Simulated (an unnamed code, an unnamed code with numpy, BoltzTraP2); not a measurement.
# Carriers in CdSe (Cadmoselite), part 2 of 3

Wanted: the gap, valleys, effective masses and constant-relaxation-time transport of CdSe (Cadmoselite).

unnamed code; DFT PBEsol, scalar-relativistic, plane waves, PAW.

So far, gap on the ground-state mesh (eV): step 2 (a first look on a coarse mesh) 0.577; step 3 (relaxing the atoms, k-mesh 9×9×6, smearing width 0.02 eV) 0.541.

The database entry behind the starting cell differs from later determinations by our own check (inner coordinate of an old entry), so it need not match the best structure at ambient conditions.

## Step 4: Band mesh and path

A mesh of 18×18×8 points at fixed density shows where the extrema lie and feeds the interpolation.

File input.yaml:

```yaml
crystal:
  lattice:
    - [4.2999998636, 0.0, 0.0]
    - [-2.1499999318, 3.7239091181, 0.0]
    - [0.0, 0.0, 7.02]
  atoms:
    - { symbol: Cd, position: [0.3333333333, 0.6666666667, 0.0046827954] }
    - { symbol: Cd, position: [0.6666666667, 0.3333333333, 0.5046827954] }
    - { symbol: Se, position: [0.3333333333, 0.6666666667, 0.3803172046] }
    - { symbol: Se, position: [0.6666666667, 0.3333333333, 0.8803172046] }
kpoints:
  mp_grid: { grid: [9, 9, 6] }
  band_path:
    path:
      - [[0.0, 0.0, 0.0], [0.5, 0.0, 0.0], [0.33333333, 0.33333333, 0.0], [0.0, 0.0, 0.0], [0.0, 0.0, 0.5], [0.5, 0.0, 0.5], [0.33333333, 0.33333333, 0.5], [0.0, 0.0, 0.5]]
      - [[0.5, 0.0, 0.5], [0.5, 0.0, 0.0]]
      - [[0.33333333, 0.33333333, 0.5], [0.33333333, 0.33333333, 0.0]]
    npoints: 8
hamiltonian:
  xc: pbesol
scf:
  occupations: { method: gaussian, width: 0.01 }
  n_extra_bands: 10
output:
  eigenvalues: true
  boltztrap: { nscf_kmesh: [18, 18, 8] }
checkpoint:
  read: start.run
  write: ck
  compress: false
  write_wavefunctions: false
  write_every: 100000
```

On the command line:

```sh
$ dft run input.yaml --threads 4 --pin off --max-ram 9216MiB --backend cpu --events-out ev --progress --plain --runs-dir out
```

Numbers of over 12 decimals in the logs are rounded to 6 here.

The log of the run:

```text
Warning: checkpoint.read: basis.xc_grid differs: saved 2, current 1 (points along each axis for each point of the dense box; where the key is left out runs that use forces, runs that use the stress, dielectric runs by a finite field, finite-displacement phonons, runs of phonons.displacement_patterns under a GGA or a meta-GGA, phonons by method: dfpt, dielectric runs by the response, runs on support functions, runs on [...]
[...]
Crystal: 4 atoms, lattice volume = 112.410 Å³
Basis set: ecut = 420 eV, 2189 PW (Γ)
Bands: 46, of which v1, the nominal top of the filled ones, is band 36 counted from 1 (35 counted from 0)
Symmetry: 12 space group operations
[...]
k-points: 48 of 486 (time reversal used)
[...]
SCF iter   1: F=—  HF=-27218.816556 eV  |F-HF|=—  |Δ(HF+E_count)|=         —  Δρ=8.27e-7  dr2=1.03e-9  ethr=1.11e-7  ⟨swp⟩=3.1  Hψ=14173  notcnv=0
eigensolver tolerance schedule: the retry pair's looser diagonalisation over-reported the residual by 76967.21 of it (diagonalisation noise at an unbounded share of the residual, at the tolerance the schedule requests for it); recorded, not acted on — ethr = c·dr2/N_el stays at c = 1.0e-1
[...]
SCF iter   2: F=-27218.816556 eV  HF=-27218.816556 eV  |F-HF|=3.24e-10  |Δ(HF+E_count)|=   2.20e-8  Δρ=5.51e-7  dr2=5.17e-10  ethr=1.44e-12  ⟨swp⟩=5.5  Hψ=7183  notcnv=0
SCF 1 converged in 2 iterations: F = -27218.816556 eV  dr2 = 5.17e-10
[...]
NSCF: frozen V_eff on 75 k-points
[...]
SCF converged after 2 iterations
Free energy (F): -27218.816556 eV
[...]
Internal energy: -27218.816556 eV  (E = F + TS)
E sigma→0 (E₀):  -27218.816556 eV
Fermi energy:    7.631570 eV
[...]
--- Band table (eV; the first three rows and the last of 48) ---
  k-point 0: bands = [... 32 lower, 6.5878, 7.3079, 7.3612, 7.3612, 7.9018, 9.4669, 13.1577, 13.1577, ... 6 higher]
  k-point 1: bands = [... 32 lower, 6.6354, 6.6354, 7.3045, 7.3045, 8.5906, 9.5113, 13.1791, 13.1958, ... 6 higher]
  k-point 2: bands = [... 32 lower, 6.7682, 6.7682, 7.1537, 7.1537, 9.3157, 9.6141, 12.8802, 13.3237, ... 6 higher]
  k-point 47: bands = [... 32 lower, 4.8815, 4.8815, 6.2183, 6.2183, 11.0324, 11.0324, 13.0473, 13.0473, ... 6 higher]
```

The job ended after 24 s (4 threads of Arm Neoverse V2, shared host; peak memory 0.72 GiB; 94 s of CPU time).

This step gave:

- free energy: -27218.8166 eV

The electronic bands at the labelled points (eV, zero at the Fermi level of the run; v1 is the highest filled band, c1 the lowest empty one):

```tsv
point	v4	v3	v2	v1	c1	c2	c3	c4
Γ	-1.04	-0.32	-0.27	-0.27	0.27	1.83	5.53	5.53
halfway	-2.44	-1.65	-0.80	-0.66	2.23	3.13	4.78	5.55
M	-2.97	-2.15	-1.64	-1.04	2.85	2.97	4.39	5.78
halfway	-3.00	-2.49	-1.77	-1.55	3.58	3.92	4.15	5.76
K	-3.37	-2.18	-2.18	-1.98	3.83	4.46	4.46	6.62
halfway	-2.80	-1.99	-0.98	-0.92	2.68	3.77	4.72	5.03
Γ	-1.04	-0.32	-0.27	-0.27	0.27	1.83	5.53	5.53
halfway	-0.94	-0.94	-0.39	-0.39	1.36	1.93	5.36	5.62
A	-0.68	-0.68	-0.68	-0.68	2.01	2.01	5.47	5.47
halfway	-1.67	-1.67	-1.19	-1.19	3.01	3.01	4.63	4.63
L	-1.66	-1.66	-1.64	-1.64	2.56	2.56	4.50	4.50
halfway	-2.29	-2.29	-1.47	-1.47	3.08	3.08	4.93	4.93
H	-2.75	-2.75	-1.41	-1.41	3.40	3.40	5.42	5.42
halfway	-1.68	-1.68	-1.51	-1.51	3.37	3.37	4.63	4.63
A	-0.68	-0.68	-0.68	-0.68	2.01	2.01	5.47	5.47
jump to L	-1.66	-1.66	-1.64	-1.64	2.56	2.56	4.50	4.50
halfway	-2.49	-2.01	-1.43	-1.23	2.42	3.00	4.82	4.85
M	-2.97	-2.15	-1.64	-1.04	2.85	2.97	4.39	5.78
jump to H	-2.75	-2.75	-1.41	-1.41	3.40	3.40	5.42	5.42
halfway	-3.20	-2.23	-1.80	-1.80	3.95	3.95	4.30	6.07
K	-3.37	-2.18	-2.18	-1.98	3.83	4.46	4.46	6.62
```

The electronic bands as a text plot (rows in eV, shown from -4.7 to 4.5 only):

```
    4.3 |      +++++++++++                +              +  +  ++
    3.9 |          ++++   +                                   +++
    3.5 |         ++   +                       ++++++        +
    3.2 |   +++++++     ++ +          +      ++      +    +++
    2.8 |  +  ++++        + +       ++ +++ ++         +  + ++
    2.4 | + ++                            +            + ++
    2.0 |+                 + +++++++                    +
    1.6 |  +                +    +
    1.2 | +                     +
    0.8 |+                   + +
    0.5 |
    0.1 |                     +
   -0.3 |**                 ******
   -0.7 |* ***             * * *  ***                  **
   -1.1 |**  *****      *** ******  ***              ***  ***
   -1.5 | **  ******   *** ***       * ****************  *****
   -1.8 | *****   *****   * *    *    ******      ***    **   ***
   -2.2 |  *   ****  *     *                *    *       * ** ***
   -2.6 |   *      ** ****        *          ****         *  *
   -3.0 |   ********   ****        **                 ***  ****
   -3.4 |    *      *** **        *  **              *         **
   -3.8 |     **       *         *     *           **
   -4.1 |       **********              *        **       ***  **
   -4.5 |***********      *******        ********        ******
         Γ      M    K        Γ   A       L    H       A|L M|H  K
```

The path shows a direct gap of 0.54 eV (valence top at Γ, conduction bottom at Γ).

## Step 5: Effective masses

Central differences along 13 directions give the curvature at each extremum. Two step lengths are used, which the caption names.

input.yaml, the sections that differ from step 4:

```yaml
kpoints:
  mp_grid: { grid: [9, 9, 6] }
output:
  eigenvalues: true
  eigenstates:
    kpoints:
      - [0.0, 0.0, 0.0]
      - [0.00547493, -0.002737465, 0.0]
      - [0.0, 0.004741428, 0.0]
      - [0.0, 0.0, 0.008938142]
      - [0.00387136, 0.001417016, 0.0]
      - [0.00387136, -0.005288376, 0.0]
      - [0.00387136, -0.00193568, 0.006320221]
      - [0.00387136, -0.00193568, -0.006320221]
      [... 98 more points cut here ...]
# crystal, hamiltonian, scf, checkpoint: as in step 4
```

The log of the run:

```text
[...]
Crystal: 4 atoms, lattice volume = 112.410 Å³
Basis set: ecut = 420 eV, 2189 PW (Γ)
Bands: 46, of which v1, the nominal top of the filled ones, is band 36 counted from 1 (35 counted from 0)
Symmetry: 12 space group operations
[...]
k-points: 48 of 486 (time reversal used)
[...]
SCF iter   2: F=-27218.816556 eV  HF=-27218.816556 eV  |F-HF|=3.24e-10  |Δ(HF+E_count)|=   2.20e-8  Δρ=5.51e-7  dr2=5.17e-10  ethr=1.44e-12  ⟨swp⟩=5.5  Hψ=7183  notcnv=0
SCF 1 converged in 2 iterations: F = -27218.816556 eV  dr2 = 5.17e-10
[...]
SCF converged after 2 iterations
Free energy (F): -27218.816556 eV
[...]
Internal energy: -27218.816556 eV  (E = F + TS)
E sigma→0 (E₀):  -27218.816556 eV
Fermi energy:    7.631570 eV
[...]
--- Band table (eV; the first three rows and the last of 48) ---
  k-point 0: bands = [... 32 lower, 6.5878, 7.3079, 7.3612, 7.3612, 7.9018, 9.4669, 13.1577, 13.1577, ... 6 higher]
  k-point 1: bands = [... 32 lower, 6.6354, 6.6354, 7.3045, 7.3045, 8.5906, 9.5113, 13.1791, 13.1958, ... 6 higher]
  k-point 2: bands = [... 32 lower, 6.7682, 6.7682, 7.1537, 7.1537, 9.3157, 9.6141, 12.8802, 13.3237, ... 6 higher]
  k-point 47: bands = [... 32 lower, 4.8815, 4.8815, 6.2183, 6.2183, 11.0324, 11.0324, 13.0473, 13.0473, ... 6 higher]
```

Elapsed: 13 s, on 4 threads; peak memory 0.57 GiB.

Numbers from this step:

| Item | Value |
| --- | --- |
| gap | 0.5405 eV |
| least direct gap at the extrema | 0.5405 eV |

Principal masses from central differences at 0.008 and 0.03 1/Å; none where several bands meet, where no mass tensor could be fitted or where the gap at the point is too small for a parabola. Band extrema:

```tsv
band	point	k1	k2	k3	valleys in the zone	degeneracy	E - E_VBM (eV)	direct gap there (eV)	m1 (m_e)	m2 (m_e)	m3 (m_e)	DOS mass of one valley (m_e)	conductivity mass (m_e)	non-parabolicity (1/eV)
conduction	Γ	0	0	0	1	1	0.5405	0.5405	0.0535	0.0552	0.0552	0.0546	0.0546	1.7
valence	Γ	0	0	0	1	2	0	0.5405	-	-	-	-	-	-
```

Cartesian directions of the cell. Directional masses, by row:

```tsv
band	point	branch from the edge	offset from the edge (eV)	m along 100 (m_e)	m along 010 (m_e)	m along 001 (m_e)	m along 110 (m_e)	m along 101 (m_e)	m along 011 (m_e)	m along 111 (m_e)
conduction	Γ	1	0	0.0552	0.0552	0.0535	0.0552	0.0543	0.0543	0.0546
valence	Γ	1	0	1.42	1.43	1.45	1.43	1.44	1.44	1.43
valence	Γ	2	0	0.0579	0.0579	1.45	0.0579	0.115	0.115	0.0871
valence	Γ	3	0.0534	0.554	0.554	0.0521	0.554	0.0926	0.0926	0.127
```

The band alignment (eV, zero at the valence-band maximum):

```tsv
	energy (eV)
conduction Γ	0.54
valence Γ	0.00
valence Γ	0.00
valence Γ	-0.05
```

The refined gap is 0.540 eV, within a few meV of the value on the ground-state mesh.

## Step 6: Boltzmann transport at constant relaxation time

Boltzmann transport with one relaxation time: doping only moves the chemical potential, and τ drops out of the Seebeck and Hall coefficients.

This step: DFT PBEsol, scalar-relativistic, plane waves, PAW (unnamed code with numpy post-processing).

This step gave:

```yaml
hole_density_of_states_mass_at_300_k: 1.68 m_e, all valleys
electron_density_of_states_mass_at_300_k: 0.0688 m_e, all valleys; rough where light
gap_used: 0.5405 eV
```

Rigid bands, constant relaxation time; rows that the mesh does not resolve are left out; y agrees with x. Transport, by row:

```tsv
T (K)	doping (cm^-3, + holes)	mu - E_VBM (eV)	S x (uV/K)	S z (uV/K)	sigma/tau x (1/(Ω m s))	sigma/tau z (1/(Ω m s))	kappa_e/tau x (W/(m K s))	kappa_e/tau z (W/(m K s))	S² sigma/tau x (W/(m K² s))	S² sigma/tau z (W/(m K² s))	R_H, B along z (cm³/C)	Lorenz number (1e-8 V²/K²)	conductivity mass (m_e)	minority/majority carriers	mean S with tau ~ 1/DOS (uV/K)
300	-3.00e20	1.551	-11.7	-11.5	2.90e19	3.24e19	2.10e14	2.37e14	3.94e9	4.30e9	-0.0208	2.43	0.281	1.60e-27	2.4
300	-1.00e20	1.189	-16.4	-17.2	1.43e19	1.60e19	1.04e14	1.18e14	3.82e9	4.73e9	-0.0628	2.45	0.19	5.90e-21	1.3
300	-3.00e19	0.9128	-28.6	-31.2	6.40e18	6.77e18	4.66e13	5.03e13	5.25e9	6.59e9	-0.21	2.44	0.13	8.50e-16	-3.5
300	1.00e17	0.163	754.5	771.6	2.82e15	2.06e15	1.62e10	1.31e10	1.61e9	1.22e9	89.9	1.97	1.1	2.10e-6	695.1
300	1.00e18	0.1033	556.3	573.4	2.82e16	2.06e16	1.61e11	1.30e11	8.73e9	6.76e9	8.99	1.96	1.1	2.00e-8	505.3
300	3.00e18	0.0746	462	479.1	8.45e16	6.17e16	4.84e11	3.91e11	1.80e10	1.42e10	3	1.96	1.1	2.20e-9	411.2
300	1.00e19	0.0423	359.4	376.5	2.81e17	2.06e17	1.62e12	1.31e12	3.63e10	2.92e10	0.897	1.98	1.1	1.90e-10	308.9
300	3.00e19	0.0107	268.2	285.3	8.37e17	6.22e17	4.94e12	3.99e12	6.02e10	5.07e10	0.298	2.01	1.1	1.90e-11	218.5
300	1.00e20	-0.0312	176.5	192.6	2.71e18	2.11e18	1.70e13	1.38e13	8.45e10	7.84e10	0.0894	2.11	1.12	1.10e-12	129.4
300	3.00e20	-0.0863	111.2	122	7.71e18	6.57e18	5.17e13	4.42e13	9.54e10	9.78e10	0.0311	2.24	1.15	4.40e-14	72.3
300	1.00e21	-0.1903	59.5	66.3	2.48e19	2.32e19	1.70e14	1.63e14	8.77e10	1.02e11	0.00988	2.31	1.16	2.40e-16	40
600	-3.00e20	1.545	-23.7	-23	2.87e19	3.21e19	4.17e14	4.66e14	1.61e10	1.69e10	-0.021	2.42	0.283	5.90e-14	4.7
600	-1.00e20	1.181	-34.2	-35.5	1.41e19	1.58e19	2.05e14	2.28e14	1.65e10	1.99e10	-0.0634	2.41	0.192	2.00e-10	0.7
600	-3.00e19	0.9014	-55.7	-59.3	6.26e18	6.68e18	8.69e13	9.33e13	1.94e10	2.35e10	-0.213	2.32	0.132	1.50e-7	-9.3
600	-1.00e19	0.7316	-95.4	-98.3	2.70e18	2.77e18	3.44e13	3.60e13	2.45e10	2.68e10	-0.639	2.14	0.104	1.20e-5	-30.3
600	-1.00e18	0.534	-247.9	-250.4	3.31e17	3.32e17	3.82e12	3.91e12	2.03e10	2.08e10	-6.34	1.94	0.0855	0.0054	-188.1
600	-1.00e17	0.4244	-377.5	-384.5	5.02e16	5.01e16	1.78e12	1.63e12	7.15e9	7.41e9	-41.7	5.76	-	0.31	-351.4
600	1.00e17	0.364	-245.3	-279.3	1.94e16	1.89e16	3.48e12	3.14e12	1.17e9	1.47e9	-86.7	29.2	-	0.32	-450.7
600	1.00e18	0.2642	552.8	549.7	2.86e16	2.44e16	2.57e12	2.58e12	8.73e9	7.37e9	1.8	15.8	1.04	0.0067	-522.1
600	3.00e18	0.2075	552.5	567.1	7.92e16	6.67e16	1.74e12	1.66e12	2.42e10	2.15e10	2.78	3.8	1.13	7.50e-4	-165.2
600	1.00e19	0.1445	461	477.9	2.61e17	2.20e17	3.31e12	2.99e12	5.55e10	5.03e10	0.925	2.16	1.14	6.70e-5	288.2
600	3.00e19	0.0857	368.8	385.6	7.80e17	6.61e17	9.29e12	8.32e12	1.06e11	9.83e10	0.311	2.02	1.14	7.20e-6	299.6
600	1.00e20	0.0166	269.8	285.6	2.58e18	2.22e18	3.08e13	2.78e13	1.87e11	1.81e11	0.094	2.02	1.15	5.60e-7	215.3
600	3.00e20	-0.0587	186.7	199.9	7.57e18	6.79e18	9.25e13	8.55e13	2.64e11	2.71e11	0.0319	2.06	1.16	4.40e-8	139.2
600	1.00e21	-0.1779	109.4	118.8	2.44e19	2.36e19	3.13e14	3.02e14	2.92e11	3.33e11	0.00985	2.13	1.17	1.30e-9	75.7
900	-1.00e20	1.167	-51.7	-53.2	1.39e19	1.55e19	2.97e14	3.28e14	3.71e10	4.40e10	-0.0644	2.37	0.195	9.50e-7	-0.8
900	-3.00e19	0.8823	-83.8	-88.1	6.00e18	6.43e18	1.20e14	1.29e14	4.21e10	4.98e10	-0.218	2.22	0.138	1.20e-4	-19.5
900	-1.00e19	0.7044	-136	-140.3	2.50e18	2.60e18	4.66e13	4.94e13	4.63e10	5.12e10	-0.652	2.08	0.112	0.0037	-62.3
900	-3.00e18	0.5724	-207.8	-212.3	9.00e17	9.21e17	2.05e13	2.10e13	3.89e10	4.15e10	-2.02	2.53	-	0.063	-146
900	-1.00e18	0.5016	-242.8	-249.4	4.48e17	4.55e17	1.97e13	1.93e13	2.64e10	2.83e10	-4.08	4.83	-	0.34	-208.2
900	-1.00e17	0.4615	-235.8	-246	2.99e17	3.02e17	2.43e13	2.35e13	1.66e10	1.83e10	-5.88	8.91	-	0.89	-247.4
900	1.00e17	0.4525	-227.9	-239.4	2.74e17	2.76e17	2.59e13	2.49e13	1.42e10	1.58e10	-6.3	10.3	-	0.9	-256.7
900	1.00e18	0.4151	-154.5	-173.1	1.99e17	1.98e17	3.36e13	3.24e13	4.75e9	5.94e9	-7.56	18.6	-	0.35	-294.6
900	3.00e18	0.3569	111.4	86.8	1.60e17	1.54e17	4.13e13	4.10e13	1.99e9	1.16e9	-5.15	29	-	0.081	-351.3
900	1.00e19	0.2689	425.3	427.4	2.78e17	2.56e17	2.73e13	2.79e13	5.04e10	4.67e10	0.135	11.3	1.05	0.0086	-386
900	3.00e19	0.1828	415.9	428.4	7.60e17	6.93e17	2.13e13	2.07e13	1.31e11	1.27e11	0.283	3.18	1.15	9.60e-4	-136.1
900	1.00e20	0.0843	325.2	338.4	2.49e18	2.29e18	4.59e13	4.27e13	2.64e11	2.62e11	0.095	2.05	1.16	8.10e-5	190
900	3.00e20	-0.0154	237.3	249.1	7.39e18	6.93e18	1.32e14	1.23e14	4.16e11	4.30e11	0.0322	1.98	1.17	7.50e-6	178.2
900	1.00e21	-0.1555	149.8	157.4	2.40e19	2.36e19	4.44e14	4.21e14	5.38e11	5.85e11	0.00977	2.03	1.18	3.70e-7	105.8
```

Mean of the diagonal. The Seebeck coefficient by p-type doping:

```tsv
p-type doping (cm^-3)	300 K (μV/K)	600 K (μV/K)	900 K (μV/K)
1.0e17	760	-257	-232
1.0e18	562	552	-161
3.0e18	468	557	103
1.0e19	365	467	426
3.0e19	274	374	420
1.0e20	182	275	330
3.0e20	115	191	241
1.0e21	61.8	112	152
```

Table of density of states by energy, zero at the valence-band maximum; read off at these points:

```tsv
energy (eV)	density of states (states/eV/cell)
-1.46	4.37
-1.40	3.84
-1.20	5.63
-1.16	6.45
-1.00	4.90
-0.80	3.75
-0.60	2.40
-0.40	1.59
-0.20	1.03
0.00	0.059
0.20	0
0.40	0
0.60	0.00300
0.80	0.014
1.00	0.024
1.20	0.0470
1.40	0.0660
1.60	0.083
1.80	0.145
2.00	0.172
```

The hot, lightly doped rows show conduction by both carriers. Its onset is set by the gap, which a semilocal level does not get right.

Settings: bands on 18×18×8 points, 1202 star functions (5 a point), sums on 105×105×55; no shift of the gap.

The thermal density-of-states mass of electrons, 0.069 mₑ, differs from 0.055 mₑ from the curvature and the valley count: the sum on the mesh is rough for so light a band.

(Continued in part 3 of 3.)

[Launcher and loader lines and one remark on files are left out of these logs.]

[Logs are printed without paths, hosts, clocks, repeated set-up lines and the standing remarks that a program may print on its own settings, such as how far it seeks lower states.]

[Hosts, paths, dates, database ids (printed as entryN), source tags and the programs' standing remarks are cut or masked in the printed files.]
